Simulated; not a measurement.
# Quasiparticle gap of SnS2 (layers cut from the bulk crystal)

Wanted: the gap of SnS2 (layers cut from the bulk crystal) with a many-body correction, and the time that it takes.

Method: PBE, then G0W0 on it, plane waves, PAW.

Most raw output is cut from this account.

## Step 1: The starting structure

The cell holds 6 atoms: 4 S and 2 Sn. Its edges and angles: a = 3.676 Å, b = 3.676 Å, c = 45.400 Å, α = 90.0°, β = 90.0°, γ = 120.0°. It derives from SnS2. Regions: layer 1, 3 atoms (2 S and 1 Sn); layer 2, 3 atoms (2 S and 1 Sn). Vacuum lies along c.

The start is a generated structure, not a measured one. At the settings of the band run the largest force is still 0.09 eV/Å. The Coulomb interaction is cut off across the vacuum.

## Step 2: Relaxing the structure

The structure is relaxed first.

This step: DFT, PBE-D3(BJ), plane waves, PAW; PAW set soft_1.

File input.yaml:

```yaml
crystal:
  lattice:
    - [3.6758468805, 0.0, 0.0]
    - [-1.8379234403, 3.1833767789, 0.0]
    - [0.0, 0.0, 45.4]
  atoms:
    - { symbol: S, position: [0.0, 0.0, 0.3998729221] }
    - { symbol: Sn, position: [0.33333333, 0.66666666, 0.4320580793] }
    - { symbol: S, position: [0.66666667, 0.33333334, 0.4642355733] }
    - { symbol: S, position: [0.0, 0.0, 0.5357644267] }
    - { symbol: Sn, position: [0.66666667, 0.33333334, 0.567949584] }
    - { symbol: S, position: [0.33333333, 0.66666666, 0.6001270779] }
  periodic: [true, true, false]
kpoints:
  mp_grid: { grid: [6, 6, 1] }
hamiltonian:
  xc: pbe
  dispersion: d3bj
  pseudopotentials: { kind: paw, paw: { folder: soft_1 } }
scf:
  occupations: { method: fermi_dirac, width: 0.02 }
relax:
  f_tol: 0.01
  max_steps: 100
  cell: {}
output:
  write_density: true
  write_potential: true
  elf: true
  volumetric_format: npy
```

Command:

```console
$ dft run input.yaml --threads 4 --pin off --max-ram 17510MiB --backend cpu --events-out ev --progress --plain --runs-dir out
```

Wall time 26 s (4 threads of Arm Neoverse V1, shared host); peak memory 0.82 GiB.

Step by step:

```tsv
step	energy less that of the first step (eV)	largest force component (eV/Å)	volume (Å³)
1	0.0000	0.2448	531.25
2	0.0053	0.3733	522.44
3	-0.0195	0.0250	528.53
4	-0.0235	0.0180	527.54
5	-0.0248	0.0046	528.30
6	-0.0249	0.0023	528.84
7*	-0.0248	0.0023	528.84
```

Relaxation steps marked * repeat the geometry before them on a plane-wave basis chosen anew for their cell, so energy and pressure can jump there. Relaxation step 2 was tried and not accepted.

The run keeps the 6 symmetry operations that it works with, so distortions that break them were not tested.

```tsv
cell as run	before	after	change
a (Å)	3.676	3.667	-0.2 %
b (Å)	3.676	3.667	-0.2 %
```

The atoms that moved most (Å, along periodic axes as changes of fractional coordinates times the final cell, across vacuum about the mean position):

```tsv
atom	dx	dy	dz	length
S3	0.000	0.000	0.182	0.182
S4	0.000	0.000	-0.182	0.182
Sn2	0.000	0.000	0.164	0.164
Sn5	0.000	0.000	-0.163	0.163
S6	0.000	0.000	-0.143	0.143
S1	0.000	0.000	0.142	0.142
```

Final coordinates:

```cif
data_structure
_symmetry_space_group_name_H-M 'P 1'
_symmetry_Int_Tables_number 1
_cell_length_a 3.6675
_cell_length_b 3.6675
_cell_length_c 45.4000
_cell_angle_alpha 90.000
_cell_angle_beta 90.000
_cell_angle_gamma 120.000
_cell_volume 528.84
loop_
_atom_site_label
_atom_site_type_symbol
_atom_site_fract_x
_atom_site_fract_y
_atom_site_fract_z
_atom_site_occupancy
S1 S 0.00000 0.00000 0.40301 1
Sn2 Sn 0.33333 0.66667 0.43566 1
S3 S 0.66667 0.33333 0.46825 1
S4 S 0.00000 0.00000 0.53175 1
Sn5 Sn 0.66667 0.33333 0.56436 1
S6 S 0.33333 0.66667 0.59697 1
```

## Step 3: The PBE band structure

Levels along a band path and on the mesh show where this functional puts the band edges.

This step: DFT, PBE, plane waves, PAW; PAW set soft_1.

The cell differs from the one that the last finished run ended in (c 45.400 → 40.800 Å).

File input.yaml:

```yaml
crystal:
  lattice:
    - [3.6674883422, 0.0, 0.0]
    - [-1.8337441711, 3.1761380724, 0.0]
    - [0.0, 0.0, 40.8]
  atoms:
    - { symbol: S, position: [0.0, 0.0, 0.3920838317] }
    - { symbol: Sn, position: [0.3333333333, 0.6666666667, 0.4284140524] }
    - { symbol: S, position: [0.6666666667, 0.3333333333, 0.4646837658] }
    - { symbol: S, position: [0.0, 0.0, 0.535339568] }
    - { symbol: Sn, position: [0.6666666667, 0.3333333333, 0.5716199802] }
    - { symbol: S, position: [0.3333333333, 0.6666666667, 0.6079161683] }
  periodic: [true, true, false]
kpoints:
  mp_grid: { grid: [6, 6, 1] }
  band_path:
    path:
      - [0, 0, 0]
      - [0.5, 0, 0]
      - [0.3333333333333, 0.3333333333333, 0]
      - [0, 0, 0]
    npoints: 10
hamiltonian:
  xc: pbe
  pseudopotentials: { kind: paw, paw: { folder: soft_1 } }
scf:
  occupations: { method: fermi_dirac, width: 0.02 }
  n_extra_bands: 6
output:
  eigenvalues: true
  forces: true
  stress: true
  write_density: true
  write_potential: true
  elf: true
  volumetric_format: npy
```

Wall time 9.9 s (4 threads); peak memory 0.84 GiB; 38 s of CPU time.

This step gave:

```
filled bands                    : 26
gap                             : 1.449 eV
valence top at                  : k = (0.150, 0.000, 0.000)
conduction bottom at            : M
least direct gap                : 1.669 eV
cell height                     : 40.8 Å
thickness between outer atoms   : 8.806 Å
ionisation potential (top face) : 6.724 eV
electron affinity (top face)    : 5.276 eV
```

Over mesh and path the gap is 1.449 eV, from k = (0.150, 0.000, 0.000) to k = (0.500, 0.000, 0.000). The least direct gap found is 1.669 eV, at k = (0.500, 0.000, 0.000).

Electronic bands along the path, in eV, zero at the top of the highest nominally filled band:

```tsv
point	band 23	band 24	band 25	band 26	band 27	band 28	band 29	band 30
Γ	-0.18	-0.18	-0.11	-0.11	2.18	2.83	3.76	3.84
halfway	-0.90	-0.22	-0.20	-0.05	2.43	2.64	4.80	5.06
M	-0.72	-0.43	-0.42	-0.22	1.45	1.68	4.63	4.79
halfway	-0.96	-0.78	-0.53	-0.35	2.25	2.35	5.59	5.73
K	-0.98	-0.73	-0.71	-0.42	2.60	2.65	5.76	6.02
halfway	-0.97	-0.82	-0.48	-0.04	2.74	2.92	5.50	5.52
Γ	-0.18	-0.18	-0.11	-0.11	2.18	2.83	3.76	3.84
```

Valence density in the ca plane at fractional y = 0.333, with atoms of S and Sn within 0.2 Å of it. It is the smooth field of the valence electrons, not physical close to the nuclei.

Ten steps, logarithmic in the rise over the least value, from '0' (0 e/Å³) to '9' (10 e/Å³), each cell a mean:
```
00000000000000000011122122334331001122234432
00000000000000000000111112455543100112367753
00000000000000000000000113454453100012589973
00000000000000000000000113453453100012589973
00000000000000000000011112455543100112478753
00000000000000000001111122344432101122345432
00000000000000000012222222222211001222222222
00000000000000000112333332211100011233221223
00000000000000000123333332211100011233221123
00000000000000000012232222222210001222222222
```
Columns run along c (16.0 Å, from fractional 0.21 to 0.61 of the cell), rows up along a (3.7 Å). Atoms in or near the plane, at fractional coordinates: S at (0.46, 0.67), Sn at (0.57, 0.67).

ELF in the ca plane at fractional y = 0.333, with atoms of S and Sn within 0.2 Å of it. It is the smooth field of the valence electrons, not physical close to the nuclei.

Ten even steps from '0' (0.00) to '9' (0.90), each cell a mean:
```
00000000000000001234443223689986102445322234
00000000000000000001111125887899400122211122
00000000000000000000000026851399600012200012
00000000000000000000000026850399700012200012
00000000000000000000110025886799400122210122
00000000000000000123432224789986101344322234
00000000000000002467765322456652014676532246
00000000000000013678886322222100036887631247
00000000000000014678886322221100037887631247
00000000000000012467775322355541015777532246
```
Columns run along c (16.0 Å, from fractional 0.21 to 0.61 of the cell), rows up along a (3.7 Å). Atoms in or near the plane, at fractional coordinates: S at (0.46, 0.67), Sn at (0.57, 0.67).

## Step 4: The quasiparticle correction

G0W0 replaces the xc potential by a self-energy built once from the orbitals of the start. Levels are corrected in the window of bands that the input names, at points of the mesh.

This step: G0W0 on PBE, plane waves, PAW; PAW set soft_1.

input.yaml, the sections that differ from step 3:

```yaml
kpoints:
  mp_grid: { grid: [6, 6, 1] }
scf:
  occupations: { method: fixed }
  convergence: { dr2_threshold: 1.0e-10 }
gw:
  n_empty_bands: 565
  ecut_chi: 65.0
  qp_bands: [v2, c2]
  qp_kpoints: band_edges
  screening: { model: contour_deformation }
# crystal, hamiltonian: as in step 3
# output: removed
```

Elapsed: 10 min, on 4 threads; peak memory 7.1 GiB.

Numbers from this step:

```
bands summed                                    : 591
plane waves in the screening matrix             : 599
q-points in the mesh                            : 36
G0W0 gap over the corrected points              : 2.450 eV
k of the valence top                            : 0, 0.1667, 0
k of the conduction bottom                      : 0, -0.5, 0
starting gap on the mesh                        : 1.450 eV
Z at the valence top                            : 0.7336
Z at the conduction bottom                      : 0.7677
least direct G0W0 gap over the corrected points : 2.703 eV
```

Over all 7 irreducible mesh points the G0W0 gap is 2.450 eV, from k = (0.000, 0.167, 0.000) to k = (0.000, -0.500, 0.000). The PBE gap of this run on the mesh is 1.450 eV. The two states that bound the G0W0 gap lie that far apart at the start, so the correction of the gap is 2.450 − 1.450 = +1.000 eV.

Labels follow the order of the start: v1 is the top filled band, c1 the lowest empty one; levels that stay degenerate share a row, the window can cut a multiplet, doubted levels are not marked in this list, bands outside the window were not corrected, and the list may be a part of the corrected levels. Levels before and after the correction, in eV, zero at the valence-band top of each column:

```tsv
	conduction bottom	valence top
Kohn-Sham	1.45	0.00
G0W0	2.45	0.00
```

```tsv
	level	occupation	energy (eV)
Kohn-Sham	(0 0.167 0) v2	2	-0.122
Kohn-Sham	(0 0.167 0) v1	2	0.000
Kohn-Sham	(0 0.167 0) c1	0	2.860
Kohn-Sham	(0 0.167 0) c2	0	2.948
Kohn-Sham	(0 -0.5 0) v2	2	-0.414
Kohn-Sham	(0 -0.5 0) v1	2	-0.219
Kohn-Sham	(0 -0.5 0) c1	0	1.450
Kohn-Sham	(0 -0.5 0) c2	0	1.679
G0W0	(0 0.167 0) v2	2	-0.136
G0W0	(0 0.167 0) v1	2	0.000
G0W0	(0 0.167 0) c1	0	4.016
G0W0	(0 0.167 0) c2	0	4.110
G0W0	(0 -0.5 0) v2	2	-0.469
G0W0	(0 -0.5 0) v1	2	-0.253
G0W0	(0 -0.5 0) c1	0	2.450
G0W0	(0 -0.5 0) c2	0	2.709
```

The parts of the quasiparticle energy for the two states that bound the G0W0 gap, in eV on the run's own scale (QP = start + Σx + Σc − Vxc, with Σc at the quasiparticle energy):

```tsv
edge	k	band	start	Σx	Σc	Vxc	Z	QP
valence top	(0.000, 0.167, 0.000)	26	−6.734	−18.255	1.965	−15.918	0.734	−7.107
conduction bottom	(0.000, -0.500, 0.000)	27	−5.285	−10.685	−2.890	−14.203	0.768	−4.657
```

## Step 5: Spin-orbit coupling

This run has two-component orbitals with spin-orbit coupling.

This step: DFT, PBE with spin-orbit coupling, plane waves, PAW; PAW set soft_1.

Edit input.yaml of step 4 so:

```diff
@@ -15,13 +15,25 @@
   mp_grid: { grid: [6, 6, 1] }
+  band_path:
+    path:
+      - [0.0, 0.0, 0.0]
+      - [0.5, 0.0, 0.0]
+      - [0.3333333333, 0.3333333333, 0.0]
+      - [0.15, 0.0, 0.0]
+    npoints: 1
 hamiltonian:
   xc: pbe
-  pseudopotentials: { kind: paw, paw: { folder: soft_1 } }
+  pseudopotentials: { kind: paw_fr, paw: { folder: soft_1 } }
 scf:
   occupations: { method: fixed }
-  convergence: { dr2_threshold: 1.0e-10 }
-gw:
-  n_empty_bands: 565
-  ecut_chi: 65.0
-  qp_bands: [v2, c2]
-  qp_kpoints: band_edges
-  screening: { model: contour_deformation }
+  n_extra_bands: 12
+magnetization:
+  noncollinear: true
+  spin_orbit: true
+output:
+  eigenvalues: true
+  forces: true
+  stress: true
+  write_density: true
+  write_potential: true
+  elf: true
+  volumetric_format: npy
```

The job ended after 40 s (4 threads; peak memory 2.3 GiB; 2.6 min of CPU time).

This step gave:

* gap: 1.450 eV
* valence top at: k = (0.150, 0.000, 0.000)
* conduction bottom at: M
* least direct gap: 1.671 eV
* cell height: 40.8 Å
* thickness between outer atoms: 8.806 Å
* ionisation potential (top face): 6.719 eV
* electron affinity (top face): 5.270 eV

Over mesh and listed points the gap is 1.450 eV, from k = (0.150, 0.000, 0.000) to k = (0.500, 0.000, 0.000). The least direct gap found is 1.671 eV, at k = (0.500, 0.000, 0.000). PBE+SOC against PBE: 1.450 − 1.449 = +0.001 eV, with the same mesh, set of files (read in its fully relativistic form for the spin-orbit run) and cutoff, and both edges at the same k points. The spin-orbit run sees mesh and listed points alone, so its gap is an upper bound: the coupling can move an edge off these points, the more so as this crystal has no centre of inversion, and the change over the zone, its sign included where it is small, is not known.

## Step 6: Side by side

Each gap is the least one over the points named; times are wall times on shared hosts, not benchmarks. A G0W0 time includes the run's own self-consistent start. Runs with listed points see these and the mesh alone, so an edge that moves elsewhere is missed. Rows marked * are further runs, not shown as steps, whose inputs differ from the G0W0 step on the same start in the columns given; solver thresholds can differ too. Symmetry makes (0.500, 0.000, 0.000) and (0.000, -0.500, 0.000) one point.

```tsv
level	mesh	files, cutoff	bands summed, screening	points	gap (eV)	valence top	conduction bottom	least direct gap (eV)	time
PBE	6×6×1	soft_1 PAW, 420 eV	-	mesh and path	1.449	(0.150, 0.000, 0.000)	(0.500, 0.000, 0.000)	1.669	9.9 s
PBE+SOC	6×6×1	soft_1 PAW, 420 eV	-	mesh and listed points	1.450	(0.150, 0.000, 0.000)	(0.500, 0.000, 0.000)	1.671	40 s
G0W0@PBE*	6×6×1	soft_1 PAW, 420 eV	259, 36 eV	all 7 irreducible mesh points	2.460	(0.000, 0.167, 0.000)	(0.000, -0.500, 0.000)	2.727	2 min
G0W0@PBE	6×6×1	soft_1 PAW, 420 eV	591, 65 eV	all 7 irreducible mesh points	2.450	(0.000, 0.167, 0.000)	(0.000, -0.500, 0.000)	2.703	10 min
```

## Step 7: What came out

```
PBE gap over mesh and path                      : 1.449 eV, from k = (0.150, 0.000, 0.000) to k = (0.500, 0.000, 0.000)
G0W0@PBE gap over all 7 irreducible mesh points : 2.450 eV, from k = (0.000, 0.167, 0.000) to k = (0.000, -0.500, 0.000)
PBE+SOC gap over mesh and listed points         : 1.450 eV
GW settings                                     : 6×6×1 mesh, 565 empty bands, screening to 65 eV, PAW set soft_1 files
known limits                                    : finite bands, screening cutoff and k mesh; no spin-orbit coupling in G0W0; screening cutoff under 40 eV in some runs
```

What this shows: Over all 7 irreducible mesh points the G0W0 gap is 2.450 eV, from k = (0.000, 0.167, 0.000) to k = (0.000, -0.500, 0.000). The PBE gap of this run on the mesh is 1.450 eV. The two states that bound the G0W0 gap lie that far apart at the start, so the correction of the gap is 2.450 − 1.450 = +1.000 eV. The valence state moves by −7.107 − (−6.734) = −0.373 eV and the conduction state by −4.657 − (−5.285) = +0.628 eV, on the run's own scale; with 259 bands the edge states move by −0.097 and +0.913 eV, so the split between the edges depends on the bands and cutoff. Over mesh and path, PBE puts the valence top at k = (0.150, 0.000, 0.000), where no G0W0 correction was computed. The G0W0 gap over the whole zone is therefore not known from this run; at its settings it can only be equal to or under the 2.450 eV found, and no correction is carried over from another point. For the start itself the gap is 1.449 eV over mesh and path and 1.450 eV on the mesh of the G0W0 run. From 259 bands and 36 eV to 591 bands and 65 eV the gap moves by 2.450 − 2.460 = −0.010 eV; bands and screening cutoff rise together, so their parts are not told apart. Two runs can't test a law of convergence, so the limit is not known. PBE+SOC against PBE: 1.450 − 1.449 = +0.001 eV, with the same mesh, set of files (read in its fully relativistic form for the spin-orbit run) and cutoff, and both edges at the same k points. The spin-orbit run sees mesh and listed points alone, so its gap is an upper bound: the coupling can move an edge off these points, the more so as this crystal has no centre of inversion, and the change over the zone, its sign included where it is small, is not known. What spin-orbit coupling does to the G0W0 levels was not computed, so no sum with the G0W0 gap is formed. The G0W0 runs are scalar-relativistic. No pair of G0W0 runs that differ in the mesh alone is shown (6×6×1 is a supercell whose nearest images lie 22 Å apart), so the error from the mesh is not known here. G0W0 is shown with one set of atomic data (soft_1 PAW), so the error from the files is not known here. A screening cutoff under 40 eV is crude: G0W0@PBE with 259 bands at 36 eV.

[Paths, hosts, dates, memory and timing lines, banners, echoed tables and standing remarks are left out of the program output.]

[Logs are printed without paths, hosts, clocks, repeated set-up lines and the standing remarks that a program may print on its own settings, such as how far it seeks lower states.]

[Runs of the session that timed out or met a known fault of the program may be left out.]

[Cells called generated may have been cut or substituted from an entry of the Crystallography Open Database or the Materials Project.]

[Hosts, paths, dates, database ids (printed as entryN), source tags and the programs' standing remarks are cut or masked in the printed files.]
